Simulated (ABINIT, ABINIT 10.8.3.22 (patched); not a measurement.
# KZnF3 (Pm-3m): making up for missing bands

Can a closure trick stand in for empty bands in GW on KZnF3 (Pm-3m)?

Calculated with ABINIT 10.8.3.22 (patched build); PBE and many-body steps on it, plane waves.

### Step 1. Starting point

Symmetry: Pm-3m, No. 221, cubic system. The conventional cell has a = 4.050 Å, b = 4.050 Å, c = 4.050 Å, α = 90.00°, β = 90.00°, γ = 90.00°. Nearest to K lie 12 F at 2.86 Å. Nearest to Zn lie 6 F at 2.03 Å. Nearest to F lie 2 Zn at 2.03 Å and 4 K at 2.86 Å. Farther neighbours and most contacts between anions are not listed.

As a file:

```cif
data_structure
_symmetry_space_group_name_H-M 'Pm-3m'
_symmetry_Int_Tables_number 221
_cell_length_a 4.0500
_cell_length_b 4.0500
_cell_length_c 4.0500
_cell_angle_alpha 90.000
_cell_angle_beta 90.000
_cell_angle_gamma 90.000
_cell_volume 66.43
loop_
_atom_site_label
_atom_site_type_symbol
_atom_site_symmetry_multiplicity
_atom_site_Wyckoff_symbol
_atom_site_fract_x
_atom_site_fract_y
_atom_site_fract_z
_atom_site_occupancy
K1 K 1 a 0.00000 0.00000 0.00000 1
Zn1 Zn 1 b 0.50000 0.50000 0.50000 1
F1 F 3 c 0.50000 0.50000 0.00000 1
```

The cell and positions come from the Crystallography Open Database and are kept as given unless a step says otherwise.

### Step 2. Empty states on the mesh, 2×2×2 mesh, 81 bands

This step: ABINIT 10.8.3.22 (patched build); DFT, PBE, plane waves, norm-conserving pseudopotentials.

The sums over transitions need many empty states on a uniform mesh; this step solves for them.

File run.abi:

```
acell 3*1.0 Angstrom
rprim 
  4.050000000000 0.000000000000 0.000000000000
  0.000000000000 4.050000000000 0.000000000000
  0.000000000000 0.000000000000 4.050000000000
ntypat 3
znucl 19 30 9
natom 5
typat 1 2 3 3 3
xred 
  0.000000000000 0.000000000000 0.000000000000
  0.500000000000 0.500000000000 0.500000000000
  0.500000000000 0.500000000000 0.000000000000
  0.000000000000 0.500000000000 0.500000000000
  0.500000000000 0.000000000000 0.500000000000
pp_dirpath "pseudos"
pseudos "K.upf, Zn.upf, F.upf"
ecut 38
ngkpt 2 2 2
nshiftk 1
shiftk 0 0 0
kptopt 1
chksymbreak 0
iscf -2
irdden 1
istwfk *1
nband 81
nbdbuf 6
tolwfr 1e-09
nstep 60
prtvol 0
indata_prefix "in"
outdata_prefix "out"
tmpdata_prefix "tmp"
```

The run is started by

```bash
$ abinit run.abi > log
```

Numbers of over 12 decimals in the logs are rounded to 6 here.

The program printed:

```text
.Version 10.8.3.22 of ABINIT. v10.8.2 released Aug 2026.

 Symmetries : space group Pm -3 m (#221); Bravais cP (primitive cubic)
[... echo of the input left out ...]
== DATASET  1 ==================================================================
-   mpi_nproc: 1, omp_nthreads: -1 (-1 if OMP is not activated)

--- !DatasetInfo
iteration_state: {dtset: 1, }
dimensions: {natom: 5, nkpt: 4, mband: 81, nsppol: 1, nspinor: 1, nspden: 1, mpw: 5056, }
cutoff_energies: {ecut:  38.0, pawecutdg:  -1.0, }
[...]
1.53786    1.53786    1.65826    1.65826    1.65826    1.66188    1.66188    1.69730
   1.69730    1.69730    1.72069    1.72069    1.72069    1.75973    1.79126    1.79128
   1.79132
 prteigrs : prtvol=0 or 1, do not print more k-points.

== END DATASET(S) ==============================================================
================================================================================

 -outvars: echo values of variables after computation  --------
            nband          81
             nkpt           4
          spgroup         221
 [... the other variables as echoed above ...]

 Calculation completed.
```

It took 41 s on 1 MPI rank of Arm Neoverse V1, shared host; peak memory 0.09 GiB.

This step gave:

```yaml
gap: 3.991 eV
k_of_the_valence_top: 0.5, 0.5, 0.5
k_of_the_conduction_bottom: 0, 0, 0
least_direct_gap: 5.713 eV
k_points_computed: 4
lowest_point_of_the_top_converged_band_above_the_valence_top: 43.91 eV
```

On this mesh the gap is 3.991 eV.

The density comes from a self-consistent run that is not shown.

### Step 3. Screening, 2×2×2 mesh, 75 bands, screening to 122.5 eV

The RPA dielectric matrix is built and inverted for each q.

This step: RPA screening on PBE, plane waves, norm-conserving pseudopotentials.

Changes to run.abi since step 2:

```diff
@@ -23,10 +23,11 @@
 chksymbreak 0
-iscf -2
-irdden 1
 istwfk *1
-nband 81
-nbdbuf 6
-tolwfr 1e-09
-nstep 60
-prtvol 0
+occopt 1
+irdwfk 1
+optdriver 3
+nband 75
+ecuteps 4.5
+inclvkb 2
+awtr 1
+symchi 1
 indata_prefix "in"
```

The run is started by

```bash
$ abinit run.abi > log
```

The program printed:

```text
.Version 10.8.3.22 of ABINIT. v10.8.2 released Aug 2026.

 Symmetries : space group Pm -3 m (#221); Bravais cP (primitive cubic)
[... echo of the input left out ...]
== DATASET  1 ==================================================================
-   mpi_nproc: 1, omp_nthreads: -1 (-1 if OMP is not activated)

--- !DatasetInfo
iteration_state: {dtset: 1, }
dimensions: {natom: 5, nkpt: 4, mband: 75, nsppol: 1, nspinor: 1, nspden: 1, mpw: 5056, }
cutoff_energies: {ecut:  38.0, pawecutdg:  -1.0, }
electrons: {nelect:   5.00000000E+01, charge:   0.00000000E+00, occopt:   1.00000000E+00, tsmear:   1.00000000E-02, }

 SCREENING: Calculation of the susceptibility and dielectric matrices

 Based on a program developped by R.W. Godby, V. Olevano, G. Onida, and L. Reining.
 Incorporated in ABINIT by V. Olevano, G.-M. Rignanese, and M. Torrent.
.Using double precision arithmetic ; gwpc =  8

[... cell and pseudopotentials left out ...]
--------------------------------------------------------------------------------

 ==== K-mesh for the wavefunctions ====
 Number of points in the irreducible wedge :     4
[... list of points left out ...]
 Together with 48 symmetry operations and time-reversal symmetry
 yields     8 points in the full Brillouin Zone.

 ==== Q-mesh for the screening function ====
 Number of points in the irreducible wedge :     4
[... list of points left out ...]
 Together with 48 symmetry operations and time-reversal symmetry
 yields     8 points in the full Brillouin Zone.

 setmesh: FFT mesh size selected  =    30x   30x   30
          total number of points  =        27000

 vcoul_init : cutoff-mode = AUXILIARY_FUNCTION
 q-points for optical limit:   1
     1)      0.000010    0.000020    0.000030

- screening: taking advantage of time-reversal symmetry
- Maximum band index for partially occupied states nbvw = 25
- Remaining bands to be divided among processors   nbcw = 50
- Number of bands treated by each node ~50

 Number of electrons calculated from density =   50.0000; Expected =   50.0000
 average of density, n =  0.111534
 r_s =    1.2887
 omega_plasma =   32.2151 [eV]

 calculating chi0 at frequencies [eV] :
  1    0.000000E+00    0.000000E+00
  2    0.000000E+00    3.221512E+01

--------------------------------------------------------------------------------
  q-point number  1        q = ( 0.000000, 0.000000, 0.000000) [r.l.u.]
--------------------------------------------------------------------------------
[... chi0 elements left out ...]
 For q-point:  0.000010 0.000020 0.000030
  dielectric constant =   2.3086
  dielectric constant without local fields =   2.4416

  Average fulfillment of the sum rule on Im[epsilon] for q-point    1 :     28.66  [%]
[... wings left out ...]
  q-point number  2        q = ( 0.500000, 0.000000, 0.000000) [r.l.u.]
--------------------------------------------------------------------------------
[... chi0 elements left out ...]
  Average fulfillment of the sum rule on Im[epsilon] for q-point    2 :     34.97  [%]

 [... 2 further q-points ...]
```

The job ended after 28 s (1 MPI rank; peak memory 0.25 GiB).

This step gave:

- ε∞ with local fields, on this mesh, along the program's q direction: 2.309
- the same without local fields: 2.442
- plasma frequency: 32.22 eV
- plane waves in the screening matrix: 203

Local fields lower ε∞ by 5 %. On a Γ-centred mesh this coarse the value itself is usually too large, while a short band sum pulls it down.

### Step 4. 75 bands

The self-energy is evaluated for the states that the input lists, and the levels follow from it, in one-shot runs by the linearised quasiparticle equation.

This step: G0W0 on PBE, plane waves, norm-conserving pseudopotentials.

Changes to run.abi since step 3:

```diff
@@ -26,8 +26,17 @@
 irdwfk 1
-optdriver 3
+optdriver 4
 nband 75
+gwcalctyp 0
+ecutsigx 38
+symsigma 1
+nkptgw 2
+kptgw 
+  0.5000000000 0.5000000000 0.5000000000
+  0.0000000000 0.0000000000 0.0000000000
+bdgw 
+  24 28
+  23 28
 ecuteps 4.5
-inclvkb 2
-awtr 1
-symchi 1
+irdscr 1
+ppmodel 1
 indata_prefix "in"
```

The run is started by

```bash
$ abinit run.abi > log
```

The program printed:

```text
.Version 10.8.3.22 of ABINIT. v10.8.2 released Aug 2026.

 Symmetries : space group Pm -3 m (#221); Bravais cP (primitive cubic)
[... echo of the input left out ...]
== DATASET  1 ==================================================================
-   mpi_nproc: 1, omp_nthreads: -1 (-1 if OMP is not activated)

--- !DatasetInfo
iteration_state: {dtset: 1, }
dimensions: {natom: 5, nkpt: 4, mband: 75, nsppol: 1, nspinor: 1, nspden: 1, mpw: 5056, }
cutoff_energies: {ecut:  38.0, pawecutdg:  -1.0, }
electrons: {nelect:   5.00000000E+01, charge:   0.00000000E+00, occopt:   1.00000000E+00, tsmear:   1.00000000E-02, }

 SIGMA: Calculation of the GW corrections

 Based on a program developped by R.W. Godby, V. Olevano, G. Onida, and L. Reining.
 Incorporated in ABINIT by V. Olevano, G.-M. Rignanese, and M. Torrent.
.Using double precision arithmetic ; gwpc =  8

[... cell and pseudopotentials left out ...]
--------------------------------------------------------------------------------

 ==== K-mesh for the wavefunctions ====
 Number of points in the irreducible wedge :     4
[... list of points left out ...]
 Together with 48 symmetry operations and time-reversal symmetry
 yields     8 points in the full Brillouin Zone.

 ==== Q-mesh for screening function ====
 Number of points in the irreducible wedge :     4
[... list of points left out ...]
 Together with 48 symmetry operations and time-reversal symmetry
 yields     8 points in the full Brillouin Zone.

 vcoul_init : cutoff-mode = AUXILIARY_FUNCTION
 q-points for optical limit:   1
     1)      0.000010    0.000020    0.000030
 setmesh: FFT mesh size selected  =    45x   45x   45
          total number of points  =        91125

 Number of electrons calculated from density =   50.0000; Expected =   50.0000
 average of density, n =  0.111534
 r_s =    1.2887
 omega_plasma =   32.2151 [eV]

 === KS Band Gaps ===
  >>>> For spin  1
   Minimum direct gap =   5.7127 [eV], located at k-point      :   0.0000  0.0000  0.0000
   Fundamental gap    =   3.9914 [eV], Top of valence bands at :   0.5000  0.5000  0.5000
                                       Bottom of conduction at :   0.0000  0.0000  0.0000
 SIGMA fundamental parameters:
 PLASMON POLE MODEL  1
 number of plane-waves for SigmaX                 4945
 number of plane-waves for SigmaC and W            203
 number of plane-waves for wavefunctions          4945
 number of bands                                    75
 number of independent spin polarizations            1
 number of spinorial components                      1
 number of k-points in IBZ                           4
 number of q-points in IBZ                           4
 number of symmetry operations                      48
 number of k-points in BZ                            8
 number of q-points in BZ                            8
 number of frequencies for dSigma/dE                 9
 frequency step for dSigma/dE [eV]                0.25
 number of omega for Sigma on real axis              0
 max omega for Sigma on real axis  [eV]           0.00
 zcut for avoiding poles [eV]                     0.10

 EPSILON^-1 parameters (SCR file):
 dimension of the eps^-1 matrix on file            203
 dimension of the eps^-1 matrix used               203
 number of plane-waves for wavefunctions          4945
 number of bands                                    75
 number of q-points in IBZ                           4
 number of frequencies                               2
 number of real frequencies                          1
 number of imag frequencies                          1

 matrix elements of self-energy operator (all in [eV])

 Perturbative Calculation

--- !SelfEnergy_ee
iteration_state: {dtset: 1, }
kpoint     : [   0.500,    0.500,    0.500, ]
spin       : 1
KS_gap     :    8.610
QP_gap     :   12.375
Delta_QP_KS:    3.766
data: !SigmaeeData |
     Band     E0 <VxcDFT>   SigX SigC(E0)      Z dSigC/dE  Sig(E)    E-E0       E
       24   2.046 -29.390 -36.513   5.290   0.824  -0.213 -30.901  -1.511   0.535
       25   2.046 -29.390 -36.513   5.290   0.824  -0.213 -30.901  -1.511   0.535
       26  10.655 -11.244  -5.750  -2.950   0.886  -0.129  -8.989   2.255  12.910
       27  10.655 -11.244  -5.750  -2.950   0.886  -0.129  -8.989   2.255  12.910
       28  10.655 -11.244  -5.750  -2.950   0.886  -0.129  -8.989   2.255  12.910

--- !SelfEnergy_ee
iteration_state: {dtset: 1, }
kpoint     : [   0.000,    0.000,    0.000, ]
spin       : 1
KS_gap     :    5.713
QP_gap     :    9.027
Delta_QP_KS:    3.314
data: !SigmaeeData |
     Band     E0 <VxcDFT>   SigX SigC(E0)      Z dSigC/dE  Sig(E)    E-E0       E
       23   0.324 -22.630 -29.881   5.384   0.810  -0.234 -24.143  -1.513  -1.188
       24   0.324 -22.630 -29.881   5.384   0.810  -0.234 -24.143  -1.513  -1.188
       25   0.324 -22.630 -29.881   5.384   0.810  -0.234 -24.143  -1.513  -1.188
       26   6.037 -13.076  -8.140  -2.883   0.878  -0.139 -11.275   1.802   7.839
       27  10.915  -9.920  -4.552  -2.816   0.895  -0.117  -7.636   2.285  13.199
       28  10.915  -9.920  -4.552  -2.816   0.895  -0.117  -7.636   2.285  13.199

== END DATASET(S) ==============================================================
================================================================================

 -outvars: echo values of variables after computation  --------
           etotal      0.0000000000E+00
            nband          75
             nkpt           4
          spgroup         221
 [... the other variables as echoed above ...]

 Calculation completed.
```

It took 12 s on 1 MPI rank; peak memory 0.29 GiB.

This step gave:

```yaml
g0w0_gap_on_the_points_computed: 7.304 eV
starting_gap_on_the_mesh: 3.991 eV
k_of_the_valence_top: 0.5, 0.5, 0.5
k_of_the_conduction_bottom: 0, 0, 0
z_at_the_valence_top: 0.824
z_at_the_conduction_bottom: 0.878
least_direct_g0w0_gap_on_the_computed_points: 9.027 eV
```

The gap on the mesh goes from 3.99 eV to 7.30 eV, a correction of +3.31 eV.

### Step 5. Screening, 2×2×2 mesh, 33 bands, screening to 122.5 eV

This step: RPA screening on PBE, plane waves, norm-conserving pseudopotentials.

Changes to run.abi since step 4:

```diff
@@ -26,17 +26,8 @@
 irdwfk 1
-optdriver 4
-nband 75
-gwcalctyp 0
-ecutsigx 38
-symsigma 1
-nkptgw 2
-kptgw 
-  0.5000000000 0.5000000000 0.5000000000
-  0.0000000000 0.0000000000 0.0000000000
-bdgw 
-  24 28
-  23 28
+optdriver 3
+nband 33
 ecuteps 4.5
-irdscr 1
-ppmodel 1
+inclvkb 2
+awtr 1
+symchi 1
 indata_prefix "in"
```

The run is started by

```bash
$ abinit run.abi > log
```

The program printed:

```text
.Version 10.8.3.22 of ABINIT. v10.8.2 released Aug 2026.

 Symmetries : space group Pm -3 m (#221); Bravais cP (primitive cubic)
[... echo of the input left out ...]
== DATASET  1 ==================================================================
-   mpi_nproc: 1, omp_nthreads: -1 (-1 if OMP is not activated)

--- !DatasetInfo
iteration_state: {dtset: 1, }
dimensions: {natom: 5, nkpt: 4, mband: 33, nsppol: 1, nspinor: 1, nspden: 1, mpw: 5056, }
cutoff_energies: {ecut:  38.0, pawecutdg:  -1.0, }
electrons: {nelect:   5.00000000E+01, charge:   0.00000000E+00, occopt:   1.00000000E+00, tsmear:   1.00000000E-02, }

 SCREENING: Calculation of the susceptibility and dielectric matrices

 Based on a program developped by R.W. Godby, V. Olevano, G. Onida, and L. Reining.
 Incorporated in ABINIT by V. Olevano, G.-M. Rignanese, and M. Torrent.
.Using double precision arithmetic ; gwpc =  8

[... cell and pseudopotentials left out ...]
--------------------------------------------------------------------------------

 ==== K-mesh for the wavefunctions ====
 Number of points in the irreducible wedge :     4
[... list of points left out ...]
 Together with 48 symmetry operations and time-reversal symmetry
 yields     8 points in the full Brillouin Zone.

 ==== Q-mesh for the screening function ====
 Number of points in the irreducible wedge :     4
[... list of points left out ...]
 Together with 48 symmetry operations and time-reversal symmetry
 yields     8 points in the full Brillouin Zone.

 setmesh: FFT mesh size selected  =    30x   30x   30
          total number of points  =        27000

 vcoul_init : cutoff-mode = AUXILIARY_FUNCTION
 q-points for optical limit:   1
     1)      0.000010    0.000020    0.000030

- screening: taking advantage of time-reversal symmetry
- Maximum band index for partially occupied states nbvw = 25
- Remaining bands to be divided among processors   nbcw = 8
- Number of bands treated by each node ~8

 Number of electrons calculated from density =   50.0000; Expected =   50.0000
 average of density, n =  0.111534
 r_s =    1.2887
 omega_plasma =   32.2151 [eV]

 calculating chi0 at frequencies [eV] :
  1    0.000000E+00    0.000000E+00
  2    0.000000E+00    3.221512E+01

--------------------------------------------------------------------------------
  q-point number  1        q = ( 0.000000, 0.000000, 0.000000) [r.l.u.]
--------------------------------------------------------------------------------
[... chi0 elements left out ...]
 For q-point:  0.000010 0.000020 0.000030
  dielectric constant =   1.9028
  dielectric constant without local fields =   1.9888

  Average fulfillment of the sum rule on Im[epsilon] for q-point    1 :      6.72  [%]
[... wings left out ...]
  q-point number  2        q = ( 0.500000, 0.000000, 0.000000) [r.l.u.]
--------------------------------------------------------------------------------
[... chi0 elements left out ...]
  Average fulfillment of the sum rule on Im[epsilon] for q-point    2 :     11.16  [%]

 [... 2 further q-points ...]
```

The job ended after 7.2 s (1 MPI rank; peak memory 0.24 GiB).

This step gave:

| Property | Result |
| --- | --- |
| ε∞ with local fields, on this mesh, along the program's q direction | 1.903 |
| the same without local fields | 1.989 |
| plasma frequency | 32.22 eV |
| plane waves in the screening matrix | 203 |

[end of part 1 of 2]

[Paths, hosts, dates, memory and timing lines, banners, echoed tables and standing remarks are left out of the program output.]

[Logs are printed without paths, hosts, clocks, repeated set-up lines and the standing remarks that a program may print on its own settings, such as how far it seeks lower states.]

[Runs of the session that timed out or met a known fault of the program may be left out.]

[Hosts, paths, dates, database ids (printed as entryN), source tags and the programs' standing remarks are cut or masked in the printed files.]

[G0W0 gaps are taken among the corrected bands and points alone; a level outside them can change the order at an edge.]

[Where the unnamed code stands beside ABINIT at settings called matched, ABINIT's density can come from a denser mesh and the files from another edition; pairs whose starting gaps differed by over 0.03 eV were left out, so agreement reads better than it is.]
